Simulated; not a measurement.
# From HSE06 to G0W0: MgF2 (Sellaite)

Wanted: the gap of MgF2 (Sellaite) with a many-body correction, and the time that it takes.

Calculated with the unnamed code; HSE06, then G0W0 on it, plane waves, PAW.

### 1. The starting structure

Symmetry: P4_2/mnm, No. 136, tetragonal system. The conventional cell has a = 4.625 Å, b = 4.625 Å, c = 3.052 Å, α = 90.00°, β = 90.00°, γ = 90.00°. Nearest to Mg lie 6 F at 1.98 to 2.00 Å. Nearest to F lie 3 Mg at 1.98 to 2.00 Å. Farther neighbours and most contacts between anions are not listed.

The cell and positions come from the Crystallography Open Database and are kept as given unless a step says otherwise. The default PAW set here is soft_2. Its files were made with PBE.

### 2. HSE06 levels on the mesh and at listed points

HSE06 mixes in a quarter of exact exchange at short range.

This step: DFT, HSE06, plane waves, PAW.

The input, input.yaml:

```yaml
crystal:
  lattice:
    - [4.625, 0.0, 0.0]
    - [0.0, 4.625, 0.0]
    - [0.0, 0.0, 3.052]
  atoms:
    - { symbol: Mg, position: [0.0, 0.0, 0.0] }
    - { symbol: Mg, position: [0.5, 0.5, 0.5] }
    - { symbol: F, position: [0.303, 0.303, 0.0] }
    - { symbol: F, position: [0.197, 0.803, 0.5] }
    - { symbol: F, position: [0.697, 0.697, 0.0] }
    - { symbol: F, position: [0.803, 0.197, 0.5] }
kpoints:
  mp_grid: { grid: [4, 4, 6] }
  band_path:
    path:
      - [0.0, 0.0, 0.0]
      - [0.0, 0.5, 0.0]
      - [0.5, 0.5, 0.0]
      - [0.0, 0.0, 0.5]
      - [0.0, 0.5, 0.5]
      - [0.5, 0.5, 0.5]
    npoints: 1
hamiltonian:
  xc: hse06
scf:
  occupations: { method: fixed }
  n_extra_bands: 6
output:
  eigenvalues: true
```

On the command line:

```bash
> dft run input.yaml --threads 3 --pin off --max-ram 92160MiB --backend cuda --events-out ev --progress --plain --runs-dir out --devices 1 --max-vram 13GiB
```

Numbers of over 12 decimals in the logs are rounded to 6 here.

What it wrote:

```text
scf.n_extra_bands = 6 over 24 filled bands (N_el = 48.0): the run solves 30 bands
GPUs: using 1 of 1 available (devices: 1).
Engine: dft, x86_64-unknown-linux-gnu
Pseudopotentials: kind: paw
Pseudopotential: Mg, paw, valence charge 10, recommended cutoff 420 eV (normal), Mg.paw
Pseudopotential: F, paw, valence charge 7, recommended cutoff 420 eV (normal), F.paw
Functional definition: HSE06
  parameter a = 0.25
  parameter omega = 0.11/bohr
  exchange = pbe_x - a*pbe_x_sr(omega) + a*exact_x_sr(omega)
  correlation = pbe_c
davidson cushion auto → on  (no smearing: the cushion is to keep the highest requested band from converging to the state above it; pin scf.eigensolver.cushion to override)
device memory: the entry about to start is reckoned to put 0.8 GiB on a device that reports 42.8 GiB free (of which the cap on the GPU budget leaves the run 13.0 GiB)
GPU FFT provider: cuFFT
GPU libraries: cuBLAS 13.8.2, cuFFT 12.4.0, cuSOLVER 12.3.4
Crystal: 6 atoms, lattice volume = 65.284 Å³
Basis set: ecut = 420 eV, 1259 PW (Γ)
Bands: 30, of which v1, the nominal top of the filled ones, is band 24 counted from 1 (23 counted from 0)
Symmetry: 16 space group operations
Space group: P42/mnm (ITA 136), of the structure as read, at distance tolerance 4.0e-5 Å
k-points: 24 of 96
Non-local potential: Mg, projectors of the file, l = 0: 3, l = 1: 2, l = 2: 1
Non-local potential: F, projectors of the file, l = 0: 2, l = 1: 2, l = 2: 1
PAW form: soft (Blöchl's): semilocal exchange-correlation on the pseudo side does not see the compensation charge
PAW frozen core: Mg, regenerated for the run's functional, and the local potential with it (the file was generated under x = pbe(κ = 0.804, μ = 0.219515), c = pbe(β = 0.066725))
PAW frozen core: F, regenerated for the run's functional, and the local potential with it (the file was generated under x = pbe(κ = 0.804, μ = 0.219515), c = pbe(β = 0.066725))
PAW one-centre angular grid: Mg, 110 points (default); XC on 96 Gauss nodes
PAW one-centre angular grid: F, 110 points (default); XC on 64 Gauss nodes
Initial density: superposition of atomic densities (neutral atoms: chi_scale 0, normalization atom), corrected by the library's trained network
Initial wavefunctions: pseudopotential atomic-orbital guess
GPU buffer pool allocated for 24576 grid points (all kernels)
GPU transforms: local potential and band sums: pruned to the plane-wave sphere, on 32×32×24
Functional: x = pbe(κ = 0.804, μ = 0.219515), c = pbe(β = 0.066725), warm-up for x = pbe(κ = 0.804, μ = 0.219515) + 0.25 (exact − pbe) at short range (hse, ω = 0.207870 Å⁻¹), c = pbe(β = 0.066725); HSE06 as pw.x's `hse` composes it (authors' and Libxc's form: `xc: wpbeh`)
SCF iter   1: F=—  HF=-7091.073180 eV  |F-HF|=—  |Δ(HF+E_count)|=         —  Δρ=7.36e-4  dr2=1.99e-4  ethr=1.77e-3  ⟨swp⟩=2.0  Hψ=4869  notcnv=0
preconditioner: auto → none  [insulator: Δε(μ)=7.124 eV  Ē_g=19.744 eV  n_scr=18 (ndim 8)  ℏωp=26.0 eV  f_vac=0.092]
SCF iter   2: F=-7091.073722 eV  HF=-7091.073583 eV  |F-HF|=1.39e-4  |Δ(HF+E_count)|=   4.02e-4  Δρ=3.39e-4  dr2=3.84e-5  ethr=4.15e-7  ⟨swp⟩=5.2  Hψ=2225  notcnv=0  defer=5
SCF 1 stopped early in 2 iterations: F = -7091.073722 eV  dr2 = 3.84e-5
  greatest PAW one-centre occupation: 1.000 electrons in one spin orbital (limit 2), on the Mg atom at site 1 (counted from 0), in its partial waves of l = 0
device memory: the entry about to start is reckoned to put 1.3 GiB (of the 1.3 GiB reckoned in all, the device holds 0.1 GiB already) on a device that reports 43.4 GiB free (of which the cap on the GPU budget leaves the run 12.9 GiB)
GPU FFT provider: cuFFT
GPU libraries: cuBLAS 13.8.2, cuFFT 12.4.0, cuSOLVER 12.3.4
Initial density: handed on by an earlier stage of this run
Initial wavefunctions: those handed on with the density
GPU buffer pool allocated for 24576 grid points (all kernels)
GPU transforms: local potential and band sums: pruned to the plane-wave sphere, on 32×32×24
Functional: x = pbe(κ = 0.804, μ = 0.219515) + 0.25 (exact − pbe) at short range (hse, ω = 0.207870 Å⁻¹), c = pbe(β = 0.066725); HSE06 as pw.x's `hse` composes it (authors' and Libxc's form: `xc: wpbeh`)
Exchange kernel: α = 0.2500, screened, ω = 0.2079 Å⁻¹, Wigner–Seitz truncation, v(0) = 1043.2760 eV·Å³, q-mesh 4×4×6, nearest image of the exchange supercell L = 18.31 Å, pair-density grid 30×30×20, without the augmentation charges, whose exchange is taken in its separable form by FFT convolution over the k-point mesh (sized by the pseudopotential files, 32×32×24 at the most), smooth part of the exact exchange by density-matrix convolution in up to 1.95 GiB of GPU memory as planned if the GPU has room (build and FFT work areas not counted)
Frozen-core exchange: fock
SCF iter   1: F=—  HF=-7091.299467 eV  |F-HF|=—  |Δ(HF+E_count)|=         —  Δρ=8.29e-3  dr2=3.81e-2  ethr=7.99e-7  ⟨swp⟩=6.7  Hψ=3537  notcnv=0
preconditioner: auto → none  [insulator: Δε(μ)=9.497 eV  Ē_g=22.684 eV  n_scr=18 (ndim 8)  ℏωp=26.0 eV  f_vac=0.092]
SCF iter   2: F=—  HF=-7091.288014 eV  |F-HF|=—  |Δ(HF+E_count)|=   1.15e-2  Δρ=4.83e-3  dr2=4.54e-3  ethr=7.99e-7  ⟨swp⟩=4.1  Hψ=2740  notcnv=0
SCF iter   3: F=—  HF=-7091.296308 eV  |F-HF|=—  |Δ(HF+E_count)|=   8.29e-3  Δρ=1.99e-3  dr2=1.66e-3  ethr=7.99e-7  ⟨swp⟩=3.9  Hψ=2342  notcnv=0
SCF iter   4: F=—  HF=-7091.295804 eV  |F-HF|=—  |Δ(HF+E_count)|=   5.04e-4  Δρ=4.93e-4  dr2=1.55e-4  ethr=7.99e-7  ⟨swp⟩=3.0  Hψ=2056  notcnv=0
iter 5 solved again at ethr=8.83e-10 eV; its pass at ethr=2.21e-7 eV (dr2=4.24e-7 eV) is discarded
SCF iter   5: F=—  HF=-7091.295780 eV  |F-HF|=—  |Δ(HF+E_count)|=   2.45e-5  Δρ=3.97e-5  dr2=1.52e-5  ethr=8.83e-10  ⟨swp⟩=4.0  Hψ=4181  notcnv=0
eigensolver tolerance schedule: the retry pair's looser diagonalisation over-reported the residual by 0.21 of it (diagonalisation noise at 0.21 of the residual, at the tolerance the schedule requests for it); recorded, not acted on — ethr = c·dr2/N_el stays at c = 1.0e-1
SCF iter   6: F=—  HF=-7091.295899 eV  |F-HF|=—  |Δ(HF+E_count)|=   1.19e-4  Δρ=2.43e-4  dr2=2.50e-5  ethr=7.27e-10  ⟨swp⟩=5.0  Hψ=2857  notcnv=0
SCF iter   7: F=-7091.295890 eV  HF=-7091.295890 eV  |F-HF|=3.84e-9  |Δ(HF+E_count)|=   8.65e-6  Δρ=4.98e-6  dr2=3.47e-7  ethr=7.27e-10  ⟨swp⟩=4.1  Hψ=2559  notcnv=0
SCF 2 stopped early in 7 iterations: F = -7091.295890 eV  dr2 = 3.47e-7
hybrid outer 1: dexx = +1.080e-2 eV, tail = 9.02e-5 eV
GPU FFT provider: cuFFT
GPU libraries: cuBLAS 13.8.2, cuFFT 12.4.0, cuSOLVER 12.3.4
GPU buffer pool allocated for 24576 grid points (all kernels)
GPU transforms: local potential and band sums: pruned to the plane-wave sphere, on 32×32×24
Exchange kernel: α = 0.2500, screened, ω = 0.2079 Å⁻¹, Wigner–Seitz truncation, v(0) = 1043.2760 eV·Å³, q-mesh 4×4×6, nearest image of the exchange supercell L = 18.31 Å, pair-density grid 30×30×20, without the augmentation charges, whose exchange is taken in its separable form by FFT convolution over the k-point mesh (sized by the pseudopotential files, 32×32×24 at the most), smooth part of the exact exchange by density-matrix convolution in up to 1.95 GiB of GPU memory as planned if the GPU has room (build and FFT work areas not counted)
Frozen-core exchange: fock
SCF iter   1: F=—  HF=-7091.296149 eV  |F-HF|=—  |Δ(HF+E_count)|=         —  Δρ=6.82e-5  dr2=3.11e-6  ethr=9.39e-7  ⟨swp⟩=2.6  Hψ=1620  notcnv=0
preconditioner: auto → none  [insulator: Δε(μ)=9.447 eV  Ē_g=22.624 eV  n_scr=18 (ndim 8)  ℏωp=26.0 eV  f_vac=0.109]
iter 2 solved again at ethr=3.24e-10 eV; its pass at ethr=4.54e-9 eV (dr2=1.56e-7 eV) is discarded
SCF iter   2: F=—  HF=-7091.296148 eV  |F-HF|=—  |Δ(HF+E_count)|=   8.44e-7  Δρ=2.71e-5  dr2=2.09e-7  ethr=3.24e-10  ⟨swp⟩=2.2  Hψ=3908  notcnv=0
SCF iter   3: F=-7091.296148 eV  HF=-7091.296149 eV  |F-HF|=4.08e-8  |Δ(HF+E_count)|=   5.02e-7  Δρ=1.25e-5  dr2=4.07e-8  ethr=3.24e-10  ⟨swp⟩=4.1  Hψ=2290  notcnv=0  defer=4
SCF 3 converged in 3 iterations: F = -7091.296148 eV  dr2 = 4.07e-8
hybrid outer 2: dexx = +4.671e-7 eV, tail = 1.45e-7 eV, Δε = 2.40e-3 eV (about 1.89e-4 eV left of the loop's levels)
the search or the solves at the SCF's close seem to have found levels that the self-consistency loop had missed (the run counts 1). By its estimate they hold under 1e-12 electrons; where the run keeps them, the occupations were computed again with them
device memory: the entry about to start is reckoned to put 0.4 GiB on a device that reports 42.5 GiB free (of which the cap on the GPU budget leaves the run 13.0 GiB)
NSCF: frozen V_eff on 6 k-points
hybrid SCF converged: 2 outer / 10 inner (+2 warm-up), last move |dexx| = 4.67e-7 eV, tail = 1.45e-7 eV
Stability not checked: this state was not tested for a lower state beside it, because the functional holds exact exchange (a hybrid, or Hartree-Fock), whose exchange loop this test does not read (fock_operator; see scf.lower_state_search)
Free energy (F): -7091.296149 eV
Frozen-core exchange: fock
Harris-Foulkes:  -7091.296149 eV  (|F-HF|=4.08e-8)
Internal energy: -7091.296149 eV  (E = F + TS)
E sigma→0 (E₀):  -7091.296149 eV
Fermi energy:    0.655838 eV
--- Per-component energies (eV) ---
  E_band       = -955.524532
  E_kinetic    = 995.097512
  E_local      = -5314.093557  (includes V_loc(G=0)·N_el)
  E_nonlocal   = 477.249180
  E_hartree    = 1920.114877
  E_xc         = -305.693280
  E_vxc        = -388.889631  (∫ρ·V_xc dr)
  E_exx        = -210.984204  (= α·E_x^exact, valence–valence)
  E_paw        = -1253.239608  (= ΣΔE_a)
  E_vpaw       = -143.169462  (= ΣTr[D̂ρ^β])
  E_aug_tail   = 0.008308  (compensation charges beyond the density's cutoff)
  E_ewald      = -3399.564823
  E_core_change = -0.190554  (= ΣΔE_core)
  E_smearing   = -0.000000  (= −TS)
  E_closure    = 0.000000  (closes the sum)
  Σ components = -7091.296149   (vs F -7091.296149, Δ=0.00e0)
--- Band table (eV; the first three rows and the last of 24) ---
  k-point 0: bands = [... 20 lower, -0.0219, 0.3637, 0.3637, 0.6558, 10.1017, 15.3599, 15.3599, 16.8397, ... 2 higher]
  k-point 1: bands = [... 20 lower, -0.5034, 0.2641, 0.2641, 0.5146, 10.9088, 15.9897, 15.9897, 17.1745, ... 2 higher]
  k-point 2: bands = [... 20 lower, -0.9368, -0.0026, -0.0026, 0.0967, 12.7965, 16.7998, 17.3521, 17.3521, ... 2 higher]
  k-point 23: bands = [... 20 lower, 0.0120, 0.0120, 0.1811, 0.1811, 16.3582, 16.3582, 16.5706, 16.5706, ... 2 higher]
```

It took 31 s on 1 × NVIDIA H100 80GB HBM3 (shared by 6 runs) with 3 threads of AMD EPYC 7R13 (Zen 3), shared host; peak memory 1.3 GiB.

Reading the cycles: dr2 is the Hartree energy of the density residual (eV), the measure of convergence; HF is the Harris–Foulkes estimate of the energy, which meets the free energy F at convergence.

Numbers from this step:

```
gap                     : 9.446 eV
valence top at          : Γ
conduction bottom at    : Γ
least direct gap        : 9.446 eV
exact-exchange fraction : 0.25
```

Over mesh and listed points the gap is 9.446 eV, direct, at k = Γ.

(Part 1 of 2 ends here.)

[Paths, hosts, dates, memory and timing lines, banners, echoed tables and standing remarks are left out of the program output.]

[Logs are printed without paths, hosts, clocks, repeated set-up lines and the standing remarks that a program may print on its own settings, such as how far it seeks lower states.]

[Runs of the session that timed out or met a known fault of the program may be left out.]

[Cells called generated may have been cut or substituted from an entry of the Crystallography Open Database or the Materials Project.]

[Hosts, paths, dates, database ids (printed as entryN), source tags and the programs' standing remarks are cut or masked in the printed files.]

[Where an RPA ε∞ is given, it is that of the G0W0 mesh and is not shown converged in it. Names of k-points follow the symmetry that the program found, which can be lower than the space group named. Band edges on a path are those of the sampled points; other points can move an edge, and change direct to indirect where valleys lie close.]

[Hybrid gaps are those of their k-mesh and are not shown converged in it.]
